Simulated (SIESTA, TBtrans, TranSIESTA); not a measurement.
# H2 in line between two Pt chains (relaxed at zero bias, lead layers held): electron transport, part 4 of 5

The experiment to be met: platinum break junctions in hydrogen at 4.2 K show a sharp histogram peak just below 1 G0, assigned to one H2 molecule in the contact (Measurement of the conductance of a hydrogen molecule (2002), arXiv cond-mat/0208407). How does H2 in line between two Pt chains (relaxed at zero bias, lead layers held) carry current as the voltage rises? The current runs along the third cell vector; the first and last atoms are layers of the leads.

SIESTA 5.4.2, TranSIESTA 5.4.2 and TBtrans 5.4.2; PBE, numerical atomic orbitals (DZP), PseudoDojo norm-conserving files converted to PSML; Green functions with half-infinite leads (the session's first sound run).

So far, conductance (G₀): step 5 (transmission at zero bias, case first run) 0.940. Also open channels of the lead: step 5 4.00.

### 7. Transmission and current under bias, bias -0.3 V

This step: PBE, numerical atomic orbitals (DZP), PseudoDojo norm-conserving files converted to PSML; open system by non-equilibrium Green functions (TBtrans 5.4.2).

The transmission is formed anew from the Hamiltonian under bias, and the current is its integral weighted by the difference of the leads' Fermi functions.

The input, TBT.fdf:

```
TS.Voltage -0.3 eV
%block TBT.k
  1 0 0 0.0
  0 1 0 0.0
  0 0 1 0.0
%endblock TBT.k
%block TBT.Contour.line
  from -2.0125 eV to 2.0125 eV
  delta 0.025 eV
  method mid-rule
%endblock TBT.Contour.line
TBT.T.Bulk true
TBT.DOS.Gf true
TBT.T.Eig 3
TBT.Elecs.Eta 0.0001 eV
TBT.DOS.A true
TBT.Current.Orb true
%include DEV.fdf
```

The run is started by

```sh
$ OMP_NUM_THREADS=1 mpirun -n 4 tbtrans TBT.fdf > main.tbt-0.3.out
```

What it wrote:

```text
[set-up: chosen lines alone; mixer, timer, moment and ruler lines and repeats of a warning are left out throughout]
                           *  WELCOME TO TBtrans  *
reinit: Reading from file TBT.fdf
reinit: System Label: DEV
tbt: Number of transport k-points = 1
tbt: Electronic temperature (reference)             =  300.0000 K
tbt: Voltage                                        =   -0.3000 Volts
tbt:           >> Electrodes <<
tbt: >> Left
tbt:   Chemical shift                               =   -0.150000 eV
tbt:   Electronic temperature                       =  300.000000 K
tbt:   Electrode self-energy imaginary Eta          =  0.1000E-03 eV
tbt: >> Right
tbt:   Chemical shift                               =    0.150000 eV
tbt:   Electronic temperature                       =  300.000000 K
tbt:   Electrode self-energy imaginary Eta          =  0.1000E-03 eV
ts:              >> TBtrans contour <<
 Left principal cell is perfect!
 Right principal cell is perfect!
Region (6): [A]-device
  [ 5 -- 10 ]
  [ 1 -- 4 ]
  [ 5 -- 6 ]
  [ 11 -- 14 ]
  [ 9 -- 10 ]
Region (3): [TRI] device region
tbt: [memory] sum of electrode and sparse: 1.018 MB
tbt: Estimated file size of DEV.TBT.nc: 3.527 MB
[...]
Currents (ensure entire Fermi function window):
Left -> Right, V [V] / I [A]: -.300000     V / -.111407E-04 A
Left -> Right, V [V] / P [W]: -.300000     V / -.169662E-05 W
```

Elapsed: 2.5 s, on 4 MPI ranks of Arm Neoverse V2, shared host; peak memory 0.19 GiB.

This step gave:

* transmission at the Fermi level: 0.9537
* current: -2.23e-5 A, both spins

One spin; bias -0.3 V. The transmission by energy, zero at the mean Fermi level:

```tsv
energy (eV)	transmission
-2.000	0.998
-1.900	1.01
-1.825	1.02
-1.800	1.02
-1.700	0.992
-1.600	0.999
-1.500	0.887
-1.400	1.04
-1.300	1.04
-1.225	1.04
-1.200	1.04
-1.100	1.04
-1.000	1.03
-0.900	1.03
-0.800	1.02
-0.700	1.00
-0.600	0.979
-0.500	0.956
-0.400	0.936
-0.300	0.923
-0.200	0.921
-0.100	0.931
0.000	0.954
0.100	0.999
0.175	1.06
0.200	0.672
0.300	0.857
0.400	0.950
0.450	1.01
0.500	0.740
0.600	0.749
0.700	0.817
0.800	0.870
0.900	0.909
1.000	0.939
1.100	0.961
1.200	0.977
1.300	0.987
1.400	0.994
1.500	0.998
1.600	0.999
1.700	1.000
1.800	0.999
1.900	0.998
2.000	0.996
```

The current is -22.3 μA for both spins, so I/V is 0.959 G0. TBtrans prints one spin, half of that. By hand: Landauer's sum over the window from -0.15 to 0.15 eV: T at five even points is 0.924, 0.935, 0.954, 0.984, 1.05, Simpson's rule gives a mean of 0.963, and I ≈ 77.48 µS × 0.963 × -0.3 V = -22.4 μA, with sharp Fermi edges.

### 8. Self-consistent junction under bias, bias -0.6 V

This step: PBE, numerical atomic orbitals (DZP), PseudoDojo norm-conserving files converted to PSML; open system by non-equilibrium Green functions (TranSIESTA 5.4.2).

The bias moves on to -0.6 V from the last converged density.

The input, DEV.fdf:

```
SystemLabel DEV
NumberOfAtoms 14
NumberOfSpecies 2
%block ChemicalSpeciesLabel
  1 78 Pt
  2 1 H
%endblock ChemicalSpeciesLabel
LatticeConstant 1.0 Ang
%block LatticeVectors
  9.000000 0.000000 0.000000
  0.000000 9.000000 0.000000
  0.000000 0.000000 30.155600
%endblock LatticeVectors
AtomicCoordinatesFormat Ang
%block AtomicCoordinatesAndAtomicSpecies
  4.500000 4.500000 1.200000 1
  4.500000 4.500000 3.600000 1
  4.500000 4.500000 6.000000 1
  4.500000 4.500000 8.400000 1
  4.500000 4.500000 10.693269 1
  4.500000 4.500000 13.014258 1
  4.500000 4.500000 14.631070 2
  4.500000 4.500000 15.524540 2
  4.500000 4.500000 17.141349 1
  4.500000 4.500000 19.462319 1
  4.500000 4.500000 21.755600 1
  4.500000 4.500000 24.155600 1
  4.500000 4.500000 26.555600 1
  4.500000 4.500000 28.955600 1
%endblock AtomicCoordinatesAndAtomicSpecies
XC.Functional GGA
XC.Authors PBE
PAO.BasisSize DZP
PAO.EnergyShift 0.01 Ry
PAO.SplitNorm 0.15
Mesh.Cutoff 300 Ry
ElectronicTemperature 300 K
Spin non-polarized
MaxSCFIterations 120
SCF.MustConverge true
SCF.DM.Tolerance 0.002
SCF.H.Tolerance 0.03 eV
TS.SCF.DM.Tolerance 0.0001
TS.SCF.H.Tolerance 3.675e-04 Ry
SCF.Mixer.Method Pulay
SCF.Mixer.Weight 0.1
SCF.Mixer.History 4
WriteMullikenPop 1
%block kgrid.MonkhorstPack
  1 0 0 0.0
  0 1 0 0.0
  0 0 5 0.0
%endblock kgrid.MonkhorstPack
%block TS.Elecs
  Left
  Right
%endblock TS.Elecs
%block TS.Elec.Left
  HS ELEC.TSHS
  DM-init bulk
  chemical-potential Left
  semi-inf-direction -A3
  electrode-position 1
  bulk true
  Eta 0.0001 eV
  Out-of-core true
  tbt.Out-of-core false
%endblock TS.Elec.Left
%block TS.Elec.Right
  HS ELEC.TSHS
  DM-init bulk
  chemical-potential Right
  semi-inf-direction +A3
  electrode-position end -1
  bulk true
  Eta 0.0001 eV
  Out-of-core true
  tbt.Out-of-core false
%endblock TS.Elec.Right
%block TS.ChemPots
  Left
  Right
%endblock TS.ChemPots
%block TS.ChemPot.Left
  mu V/2
  contour.eq
    begin
      C-Left
      T-Left
    end
%endblock TS.ChemPot.Left
%block TS.Contour.C-Left
  part circle
  from -120.0 eV + V/2 to -10 kT + V/2
  points 40
  method g-legendre
%endblock TS.Contour.C-Left
%block TS.Contour.T-Left
  part tail
  from prev to inf
  points 10
  method g-fermi
%endblock TS.Contour.T-Left
%block TS.ChemPot.Right
  mu -V/2
  contour.eq
    begin
      C-Right
      T-Right
    end
%endblock TS.ChemPot.Right
%block TS.Contour.C-Right
  part circle
  from -120.0 eV - V/2 to -10 kT - V/2
  points 40
  method g-legendre
%endblock TS.Contour.C-Right
%block TS.Contour.T-Right
  part tail
  from prev to inf
  points 10
  method g-fermi
%endblock TS.Contour.T-Right
TS.Elecs.Neglect.Principal true
TS.Contours.Eq.Pole 2.5 eV
%block TS.Contours.nEq
  neq
%endblock TS.Contours.nEq
%block TS.Contour.nEq.neq
  part line
  from -|V|/2 - 5 kT to |V|/2 + 5 kT
  delta 0.02 eV
  method mid-rule
%endblock TS.Contour.nEq.neq
SaveElectrostaticPotential true
DM.UseSaveDM true
SolutionMethod transiesta
TS.Voltage -0.6 eV
TS.SCF.dQ.Converge false
TS.Contours.nEq.Eta 0.005 eV
```

The run is started by

```sh
$ OMP_NUM_THREADS=1 mpirun -n 4 siesta DEV.fdf > main.scf-0.6.out
```

What it wrote:

```text
[...]
initatomlists: Number of atoms, orbitals, and projectors:     14   238   394
siesta: k-grid: Number of k-points = 3
ts: Voltage                                         =   -0.6000 Volts
Attempting to read DM, EDM from TSDE file... Succeeded...
InitMesh: MESH = 96 x 96 x 320 = 2949120
[...]
iscf     Eharris(eV)        E_KS(eV)     FreeEng(eV)     dDmax    Ef(eV) dHmax(eV)
[...]
ts-scf:   11   -52486.375374   -52486.376693   -52486.376693  0.000670 -5.204312  0.010604
ts-q:    73.555    71.239     0.576    71.239     0.649  0.195E-01
[...]
ts-q:    73.555    71.239     0.576    71.239     0.649  0.191E-01
ts-scf:   14   -52486.386150   -52486.388868   -52486.388868  0.000076 -5.204312  0.003791
[...]
SCF Convergence by DM+H criterion
max |DM_out - DM_in|         :     0.0000760418
max |H_out - H_in|      (eV) :     0.0037911160
     Q(TS) - Q(dev)          :     0.0190898428
SCF cycle converged after 14 iterations
Total charge                  [Q]  :    218.01909
Excess charge                [dQ]  :  1.90898E-02
siesta:         Total =  -42616.220793
siesta:         Fermi =      -5.204312
dhscf: Vacuum level (max, mean) =    0.455633    0.101106 eV
Job completed
```

The job ended after 12 s (4 MPI ranks; peak memory 1 GiB).

Electrostatic, mean over the points within 1.5 Å of the atoms' projections. Table of potential energy less that at 0 V, bias -0.6 V by z:

z (Å), potential energy less that at 0 V, bias -0.6 V (eV) and a bar from the least value:
```
        0     -0.300 ###
        1     -0.294 ###
        2     -0.288 ####
        3     -0.283 ####
        4     -0.279 ####
        5     -0.279 ####
        6     -0.284 ####
        7     -0.305 ###
        8     -0.367 
        9     -0.345 #
       10     -0.202 #######
       11      0.003 #################
       12     -0.176 #########
       13     -0.153 ##########
       14     -0.134 ##########
       15      0.027 ##################
       16      0.162 ########################
       17      0.265 ############################
       18      0.258 ############################
       19      0.248 ############################
       20      0.292 ##############################
       21      0.273 #############################
       22      0.266 ############################
       23      0.263 ############################
       24      0.265 ############################
       25      0.269 #############################
       26      0.275 #############################
       27      0.281 #############################
       28      0.288 #############################
       29      0.294 ##############################
       30      0.301 ##############################
```

The open region is not held to a fixed charge; it ends 0.019 electron over neutrality, which is small. Over a third of the bias falls in the electrode layers or within 2 Å of them; a longer scattering region was not tried.

### 9. Transmission and current under bias, bias -0.6 V

This step: PBE, numerical atomic orbitals (DZP), PseudoDojo norm-conserving files converted to PSML; open system by non-equilibrium Green functions (TBtrans 5.4.2).

Edit TBT.fdf of step 7 so:

```diff
@@ -1,2 +1,2 @@
-TS.Voltage -0.3 eV
+TS.Voltage -0.6 eV
 %block TBT.k
```

The run is started by

```sh
$ OMP_NUM_THREADS=1 mpirun -n 4 tbtrans TBT.fdf > main.tbt-0.6.out
```

What it wrote:

```text
[set-up: chosen lines alone; mixer, timer, moment and ruler lines and repeats of a warning are left out throughout]
                           *  WELCOME TO TBtrans  *
reinit: Reading from file TBT.fdf
reinit: System Label: DEV
tbt: Number of transport k-points = 1
tbt: Electronic temperature (reference)             =  300.0000 K
tbt: Voltage                                        =   -0.6000 Volts
tbt:           >> Electrodes <<
tbt: >> Left
tbt:   Chemical shift                               =   -0.300000 eV
tbt:   Electronic temperature                       =  300.000000 K
[...]
tbt:   Chemical shift                               =    0.300000 eV
tbt:   Electronic temperature                       =  300.000000 K
tbt:   Electrode self-energy imaginary Eta          =  0.1000E-03 eV
ts:              >> TBtrans contour <<
 Left principal cell is perfect!
 Right principal cell is perfect!
Region (6): [A]-device
  [ 5 -- 10 ]
  [ 1 -- 4 ]
  [ 5 -- 6 ]
  [ 11 -- 14 ]
  [ 9 -- 10 ]
Region (3): [TRI] device region
tbt: [memory] sum of electrode and sparse: 1.018 MB
tbt: Estimated file size of DEV.TBT.nc: 3.527 MB
[...]
Currents (ensure entire Fermi function window):
Left -> Right, V [V] / I [A]: -.600000     V / -.190096E-04 A
Left -> Right, V [V] / P [W]: -.600000     V / -.529680E-05 W
```

It took 2.5 s on 4 MPI ranks; peak memory 0.19 GiB.

One spin; bias -0.6 V. Transmission against energy, zero at the mean Fermi level:

energy (eV), transmission and a bar from the least value:
```
   -2.000       0.99 ########################
   -1.800       0.99 ########################
   -1.600       1.00 #########################
   -1.400       0.98 #######################
   -1.250       1.03 ############################
   -1.200       1.03 ############################
   -1.000       1.02 ###########################
   -0.800       1.01 ##########################
   -0.600       0.99 #######################
   -0.400       0.96 ####################
   -0.200       0.95 ####################
    0.000       1.00 #########################
    0.200       0.75 
    0.400       0.97 ######################
    0.425       1.05 ##############################
    0.600       0.92 ################
    0.800       0.83 ########
    1.000       0.92 #################
    1.200       0.97 #####################
    1.400       0.99 ########################
    1.600       1.00 ########################
    1.800       1.00 #########################
    2.000       1.00 ########################
```

The current is -38.0 μA for both spins, so I/V is 0.818 G0. TBtrans prints one spin, half of that.

### 10. The open system under bias, bias -0.9 V

This step: PBE, numerical atomic orbitals (DZP), PseudoDojo norm-conserving files converted to PSML; open system by non-equilibrium Green functions (TranSIESTA 5.4.2).

The bias moves on to -0.9 V from the last converged density.

Edit DEV.fdf of step 8 so:

```diff
@@ -137,3 +137,3 @@
 SolutionMethod transiesta
-TS.Voltage -0.6 eV
+TS.Voltage -0.9 eV
 TS.SCF.dQ.Converge false
```

The run is started by

```sh
$ OMP_NUM_THREADS=1 mpirun -n 4 siesta DEV.fdf > main.scf-0.9.out
```

What it wrote:

```text
[...]
initatomlists: Number of atoms, orbitals, and projectors:     14   238   394
siesta: k-grid: Number of k-points = 3
ts: Voltage                                         =   -0.9000 Volts
Attempting to read DM, EDM from TSDE file... Succeeded...
InitMesh: MESH = 96 x 96 x 320 = 2949120
[...]
iscf     Eharris(eV)        E_KS(eV)     FreeEng(eV)     dDmax    Ef(eV) dHmax(eV)
[...]
ts-scf:   16   -52486.132905   -52486.138198   -52486.138198  0.000122 -5.204312  0.004340
ts-q:    73.594    71.239     0.540    71.239     0.650  0.234E-01
[...]
ts-q:    73.594    71.239     0.540    71.239     0.650  0.231E-01
ts-scf:   19   -52486.137313   -52486.139528   -52486.139528  0.000100 -5.204312  0.001562
[...]
SCF Convergence by DM+H criterion
max |DM_out - DM_in|         :     0.0000997822
max |H_out - H_in|      (eV) :     0.0015617166
     Q(TS) - Q(dev)          :     0.0231281364
SCF cycle converged after 19 iterations
Total charge                  [Q]  :    218.02313
Excess charge                [dQ]  :  2.31281E-02
siesta:         Total =  -42615.971454
siesta:         Fermi =      -5.204312
dhscf: Vacuum level (max, mean) =    0.606221    0.120011 eV
Job completed
```

Wall time 15 s (4 MPI ranks); peak memory 1 GiB.

Electrostatic, mean over the points within 1.5 Å of the atoms' projections. Table of potential energy less that at 0 V, bias -0.9 V by z:

```tsv
z (Å)	potential energy less that at 0 V, bias -0.9 V (eV)
0	-0.450
1	-0.441
2	-0.431
3	-0.422
4	-0.415
5	-0.412
6	-0.419
7	-0.448
8	-0.541
9	-0.515
10	-0.268
11	0.0661
12	-0.232
13	-0.210
14	-0.154
15	0.0658
16	0.258
17	0.398
18	0.389
19	0.383
20	0.440
21	0.418
22	0.412
23	0.402
24	0.402
25	0.407
26	0.415
27	0.423
28	0.432
29	0.441
30	0.451
```

The open region is not held to a fixed charge; it ends 0.023 electron over neutrality, which is small. The potential overshoots the leads' levels inside the junction.

### 11. Side by side

The series side by side:

```tsv
bias (V)	excess charge of the open region (e)
-0.9	0.0231
-0.6	0.0191
-0.3	0.019
```

The runs together. Table of potential energy less that at 0 V by z:

```tsv
z (Å)	-0.9 (eV)	-0.6 (eV)	-0.3 (eV)
0	-0.450	-0.300	-0.150
1	-0.441	-0.294	-0.146
2	-0.431	-0.288	-0.142
3	-0.422	-0.283	-0.139
4	-0.415	-0.279	-0.135
5	-0.412	-0.279	-0.132
6	-0.419	-0.284	-0.131
7	-0.448	-0.305	-0.132
8	-0.541	-0.367	-0.139
9	-0.515	-0.345	-0.143
10	-0.268	-0.202	-0.138
11	0.0661	0.00295	-0.0901
12	-0.232	-0.176	-0.113
13	-0.210	-0.153	-0.134
14	-0.154	-0.134	-0.0829
15	0.0658	0.0267	-0.00294
16	0.258	0.162	0.0712
17	0.398	0.265	0.133
18	0.389	0.258	0.121
19	0.383	0.248	0.110
20	0.440	0.292	0.143
21	0.418	0.273	0.131
22	0.412	0.266	0.127
23	0.402	0.263	0.126
24	0.402	0.265	0.127
25	0.407	0.269	0.130
26	0.415	0.275	0.134
27	0.423	0.281	0.138
28	0.432	0.288	0.142
29	0.441	0.294	0.146
30	0.451	0.301	0.150
```

### 12. Transmission and current under bias, bias -0.9 V

This step: PBE, numerical atomic orbitals (DZP), PseudoDojo norm-conserving files converted to PSML; open system by non-equilibrium Green functions (TBtrans 5.4.2).

Edit TBT.fdf of step 9 so:

```diff
@@ -1,2 +1,2 @@
-TS.Voltage -0.6 eV
+TS.Voltage -0.9 eV
 %block TBT.k
```

The run is started by

```sh
$ OMP_NUM_THREADS=1 mpirun -n 4 tbtrans TBT.fdf > main.tbt-0.9.out
```

What it wrote:

```text
[set-up: chosen lines alone; mixer, timer, moment and ruler lines and repeats of a warning are left out throughout]
                           *  WELCOME TO TBtrans  *
reinit: Reading from file TBT.fdf
reinit: System Label: DEV
tbt: Number of transport k-points = 1
tbt: Electronic temperature (reference)             =  300.0000 K
tbt: Voltage                                        =   -0.9000 Volts
tbt:           >> Electrodes <<
tbt: >> Left
tbt:   Chemical shift                               =   -0.450000 eV
tbt:   Electronic temperature                       =  300.000000 K
[...]
tbt:   Chemical shift                               =    0.450000 eV
tbt:   Electronic temperature                       =  300.000000 K
tbt:   Electrode self-energy imaginary Eta          =  0.1000E-03 eV
ts:              >> TBtrans contour <<
 Left principal cell is perfect!
 Right principal cell is perfect!
Region (6): [A]-device
  [ 5 -- 10 ]
  [ 1 -- 4 ]
  [ 5 -- 6 ]
  [ 11 -- 14 ]
  [ 9 -- 10 ]
Region (3): [TRI] device region
tbt: [memory] sum of electrode and sparse: 1.018 MB
tbt: Estimated file size of DEV.TBT.nc: 3.527 MB
[...]
Currents (ensure entire Fermi function window):
Left -> Right, V [V] / I [A]: -.900000     V / -.265966E-04 A
Left -> Right, V [V] / P [W]: -.900000     V / -.114079E-04 W
```

It took 2.5 s on 4 MPI ranks; peak memory 0.2 GiB.

One spin; bias -0.9 V. Table of transmission by energy, zero at the mean Fermi level:

```tsv
energy (eV)	transmission
-2.000	0.975
-1.900	0.974
-1.800	0.976
-1.700	0.979
-1.600	0.982
-1.500	0.984
-1.400	0.984
-1.300	0.980
-1.200	0.699
-1.125	1.01
-1.100	1.01
-1.000	1.01
-0.900	1.00
-0.800	0.999
-0.700	0.993
-0.600	0.984
-0.500	0.974
-0.400	0.964
-0.300	0.955
-0.200	0.945
-0.100	0.671
0.000	0.344
0.100	0.668
0.200	0.781
0.275	0.946
0.300	0.740
0.400	0.785
0.500	0.830
0.600	0.871
0.700	0.912
0.750	0.928
0.800	0.737
0.900	0.845
1.000	0.895
1.100	0.930
1.200	0.955
1.300	0.972
1.400	0.984
1.500	0.991
1.600	0.996
1.700	0.998
1.800	0.998
1.900	0.998
2.000	0.997
```

The current is -53.2 μA for both spins, so I/V is 0.763 G0. TBtrans prints one spin, half of that. It rests on the potential of the step before, which overshoots the leads' levels, so it shares that doubt.

### 13. The series together

The series side by side:

```tsv
bias (V)	current (A, both spins)
-0.9	-5.32e-5
-0.6	-3.80e-5
-0.3	-2.23e-5
```

The runs together. Transmission against energy, zero at the mean Fermi level:

```tsv
energy (eV)	-0.9	-0.6	-0.3
-2.000	0.975	0.992	0.998
-1.800	0.976	0.994	1.02
-1.600	0.982	0.999	0.999
-1.400	0.984	0.984	1.04
-1.250	0.968	1.03	1.04
-1.225	0.940	1.03	1.04
-1.200	0.699	1.03	1.04
-1.125	1.01	1.03	1.04
-1.000	1.01	1.02	1.03
-0.800	0.999	1.01	1.02
-0.600	0.984	0.985	0.979
-0.400	0.964	0.956	0.936
-0.200	0.945	0.950	0.921
0.000	0.344	1.000	0.954
0.175	0.753	0.718	1.06
0.200	0.781	0.748	0.672
0.275	0.946	0.821	0.833
0.400	0.785	0.974	0.950
0.425	0.796	1.05	0.978
0.600	0.871	0.915	0.749
0.750	0.928	0.800	0.845
0.800	0.737	0.833	0.870
1.000	0.895	0.920	0.939
1.200	0.955	0.967	0.977
1.400	0.984	0.990	0.994
1.600	0.996	0.998	0.999
1.800	0.998	0.999	0.999
2.000	0.997	0.997	0.996
```

### 14. The I-V curve, case first run

This step: PBE, numerical atomic orbitals (DZP), PseudoDojo norm-conserving files converted to PSML; open system by non-equilibrium Green functions (SIESTA post-processed).

The currents of all voltages are gathered, beside the estimate that a fixed zero-bias T(E) would give.

The current through one cell, both spins by bias:

```tsv
bias (V)	self-consistent (μA)	from the zero-bias transmission (μA)
0.000	0	0
-0.300	-22.3	-22.0
-0.600	-38.0	-44.3
-0.900	-53.2	-64.2
```

(Continued in part 5 of 5.)

[Logs are printed without paths, hosts, clocks, repeated set-up lines and the standing remarks that a program may print on its own settings, such as how far it seeks lower states.]

[Hosts, paths, dates, database ids (printed as entryN), source tags and the programs' standing remarks are cut or masked in the printed files.]

[The hand estimate by Mott's formula is printed only where it lies within 25 % of the full integral.]
